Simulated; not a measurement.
# Charge state 0 of Lu_Zn in ZnCl2 (I-42d), part 2 of 2

Wanted: the geometry of Lu_Zn at charge 0 in ZnCl2 (I-42d), and the states that it brings. We take a cell of 72 host atoms with 1 Zn taken out and 1 Lu put in.

Plane-wave PAW DFT, PBEsol; relaxation and single points of a defect supercell.

So far: Set-up; Geometry, PBEsol.

### 2. Geometry, PBEsol (continued)

Level of this step: plane-wave PAW DFT, PBEsol; relaxation of all atoms of a defect supercell.

Step by step:

| step | energy less that of the first step (eV) | largest force component (eV/Å) |
| --- | --- | --- |
| 1 | 0.0000 | 2.3012 |
| 2 | -1.3154 | 0.3064 |
| 3 | -1.4605 | 0.1187 |
| 4 | -1.4723 | 0.0910 |
| 5 | -1.4909 | 0.0746 |
| 6 | -1.5016 | 0.0843 |
| 7 | -1.5423 | 0.1367 |
| 8 | -1.5995 | 0.3373 |
| 9 | -1.6493 | 0.5281 |
| 10 | -1.7786 | 0.2287 |
| 11 | -1.8720 | 0.1682 |
| 12 | -1.8981 | 0.1304 |
| 13 | -1.9079 | 0.0500 |
| 14 | -1.9101 | 0.0357 |
| 15 | -1.9106 | 0.0425 |
| 16 | -1.9117 | 0.0058 |
| 17 | -1.9117 | 0.0060 |

The atoms that moved most (Å, from the sites as typed, ahead of the random displacement, the mean shift of all atoms taken out):

| atom | dx | dy | dz | length |
| --- | --- | --- | --- | --- |
| Cl11 | -0.769 | 0.222 | -0.103 | 0.807 |
| Lu25 | -0.057 | -0.289 | -0.295 | 0.417 |
| Zn26 | 0.121 | 0.158 | 0.319 | 0.376 |
| Cl42 | 0.085 | 0.150 | 0.222 | 0.281 |
| Cl58 | 0.141 | -0.219 | -0.063 | 0.268 |
| Zn68 | 0.014 | 0.153 | -0.130 | 0.201 |
| Cl3 | -0.137 | 0.012 | -0.137 | 0.194 |
| Cl30 | 0.100 | -0.128 | 0.085 | 0.184 |

The largest force component ends at 0.0060 eV/Å, within the tolerance of 0.02 eV/Å. The energy fell by 1.91 eV, counted from the randomly displaced start.

Neighbours of Lu25 at the end:

| atom | distance (Å) |
| --- | --- |
| Cl11 | 2.419 |
| Cl28 | 2.494 |
| Cl30 | 2.511 |
| Cl63 | 2.540 |
| Zn26 | 3.009 |
| Cl27 | 3.930 |
| Zn68 | 3.984 |
| Zn62 | 4.041 |
| Zn50 | 4.089 |

### 3. Single point on the relaxed structure

This run also reports how far each state near the gap is spread, and the spin density at the nuclei.

Contents of q0_M1.point/input.yaml:

```yaml
crystal:
  checkpoint: "../q0_M1.relax.run"
  host: checkpoint
basis:
  ecutwfc: 420
  xc_grid: 2
hamiltonian:
  xc: pbesol
kpoints:
  mp_grid: { grid: [1, 1, 1], shift: [0.25, 0.25, 0.25] }
magnetization:
  spin_polarized: true
  initial_magnetization: 1
  spin_locking: { lock_magnetization: hard }
scf:
  occupations: { method: fixed }
  max_iter: 100
output:
  forces: true
  eigenvalues: true
  charged_corrections:
    epsilon: [2.95, 2.95, 3.06]
    static_epsilon: [4.67, 4.67, 6.19]
    defect_position: [0.375, 0.625, 0.5]
  eigenstates: { localisation: true }
  populations: true
  efg: {}
  band_densities: [{ bands: [v1, v1] }, { bands: [c1, c1] }]
  write_density: true
  write_potential: true
  volumetric_format: npy
checkpoint:
  read: "../q0_M1.relax.run"
  write: "../q0_M1.point.run"
  compress: false
  write_wavefunctions: false
  write_every: 100000
```

On the command line:

```
> dft run input.yaml --threads 4 --pin off --max-ram 6594MiB --backend cpu --events-out ev --progress --plain --runs-dir out
```

Numbers of over 12 decimals in the logs are rounded to 6 here.

Output:

```text
[...]
crystal.checkpoint: the structure is that of <dir>, a `relax` run, at its step 17: its result, under pbesol at a charge of 0 e; 72 atoms read, 0 with a starting moment; crystal.structure_sha256 for this input is
Lu: projections on atomic orbitals take those of the free atom [Kr 4d10] 4f14 5s2 5p6 5d1 6s2, of charge +0.00 (hamiltonian.pseudopotentials.projection_atoms); the dataset's partial waves leave at most 5.1e-5 of an orbital's norm unspanned inside its sphere
Lu: output.efg is read without spin–orbit coupling, which moves field gradients at and beside such atoms by some per cent and up to a factor of two; PAW files take it under magnetization.noncollinear and magnetization.spin_orbit
[...]
Crystal: 72 atoms, lattice volume = 1867.271 Å³
Basis set: ecut = 420 eV, 36509 PW (Γ), exchange–correlation on 180×180×256 points (8 copies of the dense FFT grid, shifted against one another)
Bands: 391, of which v1, the nominal top of the filled ones, is band 319 counted from 1 (318 counted from 0)
Symmetry: 1 space group operations
[...]
k-points: 1
[...]
Starting moments: Σ|m| = 1 μB on 72 of 72 sites; this step starts from the density that it was given
[...]
SCF iter   1: F=—  HF=-141072.961882 eV  |F-HF|=—  |Δ(HF+E_count)|=         —  Δρ=3.23e-7 (↑3.23e-7 ↓3.06e-7)  dr2=8.12e-9  dr2_m=7.25e-11  M=1.000 μB ∫|m|=1.063 μB  β_m=0.30  ethr=4.03e-12  ⟨swp⟩=3.5  Hψ=1922  notcnv=0
[...]
SCF iter   2: F=-141072.961882 eV  HF=-141072.961882 eV  |F-HF|=3.87e-9  |Δ(HF+E_count)|=   1.78e-9  Δρ=2.32e-7 (↑2.32e-7 ↓2.21e-7)  dr2=5.01e-9  dr2_m=4.27e-11  M=1.000 μB ∫|m|=1.063 μB  ethr=1.28e-12  ⟨swp⟩=7.0  Hψ=4522  notcnv=0
SCF 1 converged in 2 iterations: F = -141072.961882 eV  dr2 = 5.01e-9
[...]
SCF converged after 2 iterations
Magnetization: 1.0000 μB (319.0000 up, 318.0000 down)
Absolute magnetization: 1.0652 μB (∫|ρ↑−ρ↓|, with the PAW one-centre terms)
[...]
Per-site moments (μB) at R_I (Å): [(-3.38318463801941e-6, 0.933921), (8.064600281733095e-6, 0.930281), (7.3106382321921136e-6, 0.930281), [... 69 left out ...]
Free energy (F): -141072.961882 eV
[...]
Internal energy: -141072.961882 eV  (E = F + TS)
E sigma→0 (E₀):  -141072.961882 eV
Fermi energy:    4.215240 (↑ 4.215240, ↓ 1.246393) eV
[...]
--- Forces (eV/Å), atoms counted from 1 ---
  atom   1  Zn     0.00101274    -0.00112402     0.00070870
  atom   2  Zn     0.00056145     0.00142649    -0.00062703
  [... 8 atoms left out ...]
  atom  11  Cl     0.00595430     0.00003151     0.00327619
  [... 13 atoms left out ...]
  atom  25  Lu    -0.00412334     0.00174075    -0.00342394
  atom  26  Zn    -0.00036140    -0.00404337    -0.00430037
  [... 1 atom left out ...]
  atom  28  Cl    -0.00084469    -0.00010508     0.00059015
  [... 1 atom left out ...]
  atom  30  Cl    -0.00020967    -0.00068216    -0.00043170
  [... 19 atoms left out ...]
  atom  50  Zn    -0.00029896     0.00146241     0.00052642
  [... 11 atoms left out ...]
  atom  62  Zn     0.00122121     0.00044296    -0.00243383
  atom  63  Cl     0.00054958    -0.00014824    -0.00063746
  [... 4 atoms left out ...]
  atom  68  Zn     0.00198908     0.00142478    -0.00024431
  [... 2 atoms left out ...]
  atom  71  Cl     0.00157980    -0.00012682    -0.00123994
  [... 1 atom left out ...]
  max |Σ_I F_I| component: 9.54e-5 eV/Å
--- PAW observables at the nuclei: V_zz in 10²¹ V/m², potentials from the cell's mean, atoms counted from 1 ---
  [... 20 lines on atoms farther from the defect left out ...]
  atom  11  Cl V_zz =    +4.211139   η = 0.7386   by run symmetry: allowed
            electrostatic potential = -1773.068640 V   contact ρ = 24019.199281 e/Å³   contact ρ_s (e/Å³): all electrons +0.670905, valence +0.707459
  [... 26 lines on atoms farther from the defect left out ...]
  atom  25  Lu V_zz =   -16.832404   η = 0.7099   by run symmetry: allowed
[...]
atom  26  Zn V_zz =    -2.599790   η = 0.7158   by run symmetry: allowed
[...]
atom  28  Cl V_zz =    +9.022581   η = 0.7606   by run symmetry: allowed
[...]
atom  30  Cl V_zz =   +10.524242   η = 0.5269   by run symmetry: allowed
[...]
atom  50  Zn V_zz =    +2.061261   η = 0.3793   by run symmetry: allowed
[...]
atom  62  Zn V_zz =    +2.062979   η = 0.6232   by run symmetry: allowed
[...]
atom  63  Cl V_zz =   +10.187202   η = 0.7128   by run symmetry: allowed
[...]
atom  68  Zn V_zz =    +2.918498   η = 0.4801   by run symmetry: allowed
[...]
atom  71  Cl V_zz =   -13.034337   η = 0.8671   by run symmetry: allowed
[...]
--- Band table (eV) ---
[...]
--- Löwdin populations: 72 sites ---
  site symbol       q [e]    m [muB]
     0     Zn     10.6392     0.0005
     1     Zn     10.6391     0.0000
  [... 8 atoms left out ...]
    10     Cl      7.3086     0.0790
  [... 13 atoms left out ...]
    24     Lu     24.3131     0.3123
    25     Zn     10.8797     0.2697
  [... 1 atom left out ...]
    27     Cl      7.3693     0.0000
  [... 1 atom left out ...]
    29     Cl      7.3768     0.0000
  [... 19 atoms left out ...]
    49     Zn     10.6412     0.0057
  [... 11 atoms left out ...]
    61     Zn     10.6368     0.0013
    62     Cl      7.4014     0.0333
  [... 4 atoms left out ...]
    67     Zn     10.6371     0.0000
  [... 2 atoms left out ...]
    70     Cl      7.5705     0.0011
  [... 1 atom left out ...]
  spilling = 0.007788 (of n_electrons = 637.000000)
--- Band densities, each state counted as filled ---
  window                                       electrons  max residual (eV)  cut levels
  bands: [v1, v1]                    1.000000 + 1.000000             1.2e-5           0
  bands: [c1, c1]                    1.000000 + 1.000000             2.9e-4           0
```

The job ended after 92 s (4 threads of Arm Neoverse V2, shared host; peak memory 4.4 GiB).

States next to the filling edge at the first k-point, on the run's own zero (eigenstates.tsv). The participation number counts the atoms that a state is spread over, of 72; bands count from 0.

| spin | band | energy (eV) | occupation | participation | largest share on | share |
| --- | --- | --- | --- | --- | --- | --- |
| down | 312 | 1.085 | 1.00 | 32.6 | Cl27 | 0.10 |
| down | 313 | 1.100 | 1.00 | 31.1 | Cl3 | 0.09 |
| down | 314 | 1.123 | 1.00 | 28.0 | Cl59 | 0.08 |
| down | 315 | 1.131 | 1.00 | 23.9 | Cl11 | 0.10 |
| down | 316 | 1.198 | 1.00 | 8.4 | Cl42 | 0.31 |
| down | 317 | 1.246 | 1.00 | 21.9 | Cl58 | 0.12 |
| down | 318 | 4.974 | 0.00 | 5.5 | Zn26 | 0.36 |
| down | 319 | 5.842 | 0.00 | 62.8 | Zn68 | 0.03 |
| down | 320 | 6.135 | 0.00 | 44.8 | Zn50 | 0.07 |
| down | 321 | 6.298 | 0.00 | 49.8 | Lu25 | 0.05 |
| down | 322 | 6.358 | 0.00 | 20.8 | Lu25 | 0.17 |
| up | 313 | 1.089 | 1.00 | 34.4 | Cl3 | 0.09 |
| up | 314 | 1.111 | 1.00 | 27.4 | Cl11 | 0.11 |
| up | 315 | 1.114 | 1.00 | 28.7 | Cl42 | 0.08 |
| up | 316 | 1.180 | 1.00 | 8.5 | Cl42 | 0.31 |
| up | 317 | 1.228 | 1.00 | 26.1 | Cl58 | 0.11 |
| up | 318 | 4.215 | 1.00 | 5.1 | Zn26 | 0.36 |
| up | 319 | 5.814 | 0.00 | 63.2 | Lu25 | 0.03 |
| up | 320 | 6.091 | 0.00 | 23.4 | Lu25 | 0.16 |
| up | 321 | 6.228 | 0.00 | 16.2 | Lu25 | 0.22 |
| up | 322 | 6.307 | 0.00 | 40.0 | Zn68 | 0.08 |
| up | 323 | 6.375 | 0.00 | 35.9 | Lu25 | 0.11 |

Under PBEsol at one point at (¼, ¼, ¼), the highest filled state is spin up, spread over 5 of 72 atoms, and the lowest empty one, 0.76 eV above it, is spin down, spread over 6 of 72 atoms.

Valence electrons by atom (Löwdin), nearest atoms first, with the excess over far atoms of the same element, which can also hold differences between inequivalent host sites (the log counts sites from 0):

| atom | distance from the centre (Å) | electrons | excess |
| --- | --- | --- | --- |
| Lu25 | 0.42 | 24.313 | - |
| Cl63 | 2.23 | 7.401 | -0.175 |
| Cl28 | 2.41 | 7.369 | -0.207 |
| Cl30 | 2.44 | 7.377 | -0.199 |
| Cl11 | 2.72 | 7.309 | -0.267 |
| Zn26 | 3.42 | 10.880 | 0.240 |
| Zn50 | 3.83 | 10.641 | 0.002 |
| Zn62 | 3.87 | 10.637 | -0.003 |

The largest moments in the atoms' spheres: Zn26 0.13, Cl11 0.08, Lu25 0.06, Cl58 0.05, Cl27 0.05, Cl63 0.01 μB.

Contact couplings A = (2/3) μ0 ge μB gN μN ρs / (2S h), for each element's most abundant magnetic isotope:

| atom | isotope | distance from the centre (Å) | contact spin density (e/Å³) | A (MHz) |
| --- | --- | --- | --- | --- |
| Zn26 | 67Zn | 3.42 | 17.6 | 729.7 |
| Lu25 | 175Lu | 0.42 | 8.33 | 629.8 |
| Cl27 | 35Cl | 4.26 | 1.25 | 81.3 |
| Cl58 | 35Cl | 4.82 | 0.773 | 50.2 |
| Cl11 | 35Cl | 2.72 | 0.671 | 43.6 |
| Zn61 | 67Zn | 6.32 | 0.621 | 25.8 |
| Cl63 | 35Cl | 2.23 | 0.317 | 20.6 |
| Cl30 | 35Cl | 2.44 | 0.271 | 17.6 |
| Zn50 | 67Zn | 3.83 | 0.350 | 14.6 |
| Cl42 | 35Cl | 5.43 | 0.100 | 6.5 |

Spin density in the ab plane at fractional z = 0.500, through the centre, with atoms of Zn and Cl and Lu within 0.45 Å of it.

Ten even steps from '0' (-0.001 e/Å³) to '9' (0.073 e/Å³), each cell a mean:
```
000000000000000000000000000000000000
000000000000000000000000000000000000
000000000000000000000000000000000000
000000000000000000000000000000000000
000000000000000000000000000000000000
000000000000000000000000000000000000
000001122100000000000000000000000000
000001344310200000000000000000000000
012001245411413200000000000000000000
025400123210129610100000000000000000
110210001100002210010000000000000011
110000000000000000000000000000000001
000000000000000000000000000000000000
000000000000000000000000000000000000
000000000000000000000000000000000000
000000000000000000000000000000000000
000000000000000000000000000000000000
000000000000000000000000000000000000
000000000000000000000000000000000000
000000000000000000000000000000000000
000000000000000000000000000000000000
000000000000000000000000000000000000
000000000000000000000000000000000000
000000000000000000000000000000000000
```
Columns run along a (12.7 Å), rows up along b (12.7 Å). Atoms in or near the plane, at fractional coordinates: Zn at (0.37, 0.12), Cl at (0.05, 0.06), Cl at (0.32, 0.32), Lu at (0.33, 0.60), Cl at (0.06, 0.57), Cl at (0.32, 0.83), Zn at (0.88, 0.12), Cl at (0.55, 0.06), Cl at (0.82, 0.31), Zn at (0.88, 0.62), Cl at (0.55, 0.57), Cl at (0.82, 0.81).

Electrostatic potential energy in the ab plane at fractional z = 0.500, through the centre, with atoms of Zn and Cl and Lu within 0.45 Å of it. With pseudopotentials it is smooth inside the atoms' cores, unlike the true potential.

Ten even steps from '0' (-48 eV) to '9' (9 eV), each cell a mean:
```
999999999999999999999999999999999999
999999999999999999999999999999999999
999999999866799999999999999988999999
999999998400169999999999999622479999
999999999510048999999999999500048999
999999999864479999999999999842258999
999999999887788999999999999988788999
999999999863246899999999999997545799
877899998730001688655799999985211478
300379999851000587200279999997411367
400058999986435788510169999999865688
853479999998888899876689999999999999
999999999999999999999999999999999999
999999999999999999999999999999999999
999999999988999999999999999988999999
999999999621379999999999999621379999
999999999510048999999999999510038999
999999999852258999999999999852248999
999999999998788999999999999998788999
999999999987445799999999999987545799
766899999985201478867899999985211478
300279999997422377300279999997411367
400058999999866788400058999999866788
864579999999999999864579999999999999
```
Columns run along a (12.7 Å; values clipped at the 3rd and 97th percentile), rows up along b (12.7 Å). Atoms in or near the plane, at fractional coordinates: Zn at (0.37, 0.12), Cl at (0.05, 0.06), Cl at (0.32, 0.32), Lu at (0.33, 0.60), Cl at (0.06, 0.57), Cl at (0.32, 0.83), Zn at (0.88, 0.12), Cl at (0.55, 0.06), Cl at (0.82, 0.31), Zn at (0.88, 0.62), Cl at (0.55, 0.57), Cl at (0.82, 0.81).

Valence density in the ab plane at fractional z = 0.500, through the centre, with atoms of Zn and Cl and Lu within 0.45 Å of it. It is the smooth field of the valence electrons, not physical close to the nuclei.

Values in e/Å³, 13 rows by 16 columns, each cell a mean:
```
 0  0  0  0  0  0  0  0  0  0  0  0  0  0  0  0
 0  0  0  0  1  1  0  0  0  0  0  0  1  1  0  0
 0  0  0  0  1  1  0  0  0  0  0  0  1  1  0  0
 0  0  0  0  0  1  0  0  0  0  0  0  0  1  0  0
 1  0  0  0  1 13  4  0  1  1  0  0  0  5 10  0
 1  1  0  0  0  5  3  0  1  1  0  0  0  1  4  1
 1  1  0  0  0  0  0  0  0  0  0  0  0  0  0  0
 0  0  0  0  0  0  0  0  0  0  0  0  0  0  0  0
 0  0  0  0  1  1  0  0  0  0  0  0  1  1  0  0
 0  0  0  0  1  1  0  0  0  0  0  0  1  1  1  0
 0  0  0  0  0  2  2  0  0  0  0  0  0  1  2  0
 1  1  0  0  0  5 11  1  1  1  0  0  0  5 12  1
 1  1  0  0  0  0  0  0  1  1  0  0  0  0  0  0
```
Columns run along a (12.7 Å), rows up along b (12.7 Å). Atoms in or near the plane, at fractional coordinates: Zn at (0.37, 0.12), Cl at (0.05, 0.06), Cl at (0.32, 0.32), Lu at (0.33, 0.60), Cl at (0.06, 0.57), Cl at (0.32, 0.83), Zn at (0.88, 0.12), Cl at (0.55, 0.06), Cl at (0.82, 0.31), Zn at (0.88, 0.62), Cl at (0.55, 0.57), Cl at (0.82, 0.81).

From the caveats of place-levels on the PBEsol run of this state at one point at (¼, ¼, ¼), each cut to its opening words:

- charge 0 (1 μB): its displacements don't fall off away from the defect: farther atoms stand 0.046 Å off the host's places
- charge 0 (1 μB): flagged: stability check not made

### 4. Summary of results

| Item | Value |
| --- | --- |
| charge | 0 |
| total moment | 1.00 μB, locked in the input |
| energy gained in the first finished relaxation of this state as set up | 1.91 eV, from the randomly displaced start |
| largest displacement from the ideal sites | 0.81 Å |
| neighbours of Lu25 | Cl 2.42, Cl 2.49, Cl 2.51, Cl 2.54, Zn 3.01, Cl 3.93, Zn 3.98 Å |
| move of Lu25 off its site | 0.42 Å |
| highest filled state at the first k-point | spin up, spread over 5 of 72 atoms |
| lowest empty state at the first k-point | 0.76 eV above it, spin down, spread over 6 of 72 atoms |
| largest contact hyperfine coupling | 730 MHz (67Zn, Zn26) |

What this shows: At charge 0 the cell relaxes by 1.91 eV from its start (a figure that depends in part on that start) in its first finished relaxation; after the last one (PBEsol) atoms stand up to 0.81 Å from the ideal sites; at the first k-point the highest filled state is spread over 5 of 72 atoms and the lowest empty one lies 0.76 eV above it. place-levels (PBEsol) holds charge 0 at 1 μB, and puts (+1/0) at 3.74 eV above the valence top, with a gap of 4.07 eV. The energy fell by 1.912 eV from the randomly displaced start; against the sites as typed, Cl11 ends farthest off, by 0.81 Å, once the mean shift is taken out. What this leaves open: one k-point off the zone centre stands for the whole zone; PBEsol makes the gap too small and tends to spread out bound carriers; spin–orbit coupling, which can matter with heavy atoms, is left out.

[Logs are printed without paths, hosts, clocks, repeated set-up lines and the standing remarks that a program may print on its own settings, such as how far it seeks lower states.]

[Hosts, paths, dates, database ids (printed as entryN), source tags and the programs' standing remarks are cut or masked in the printed files.]

[A defect's name tells the site on which it was built; relaxed atoms can leave that site.]

[For some hosts the program warned that the k-mesh of the response run may be too coarse for force constants and the static dielectric constant; such warnings are not shown here.]
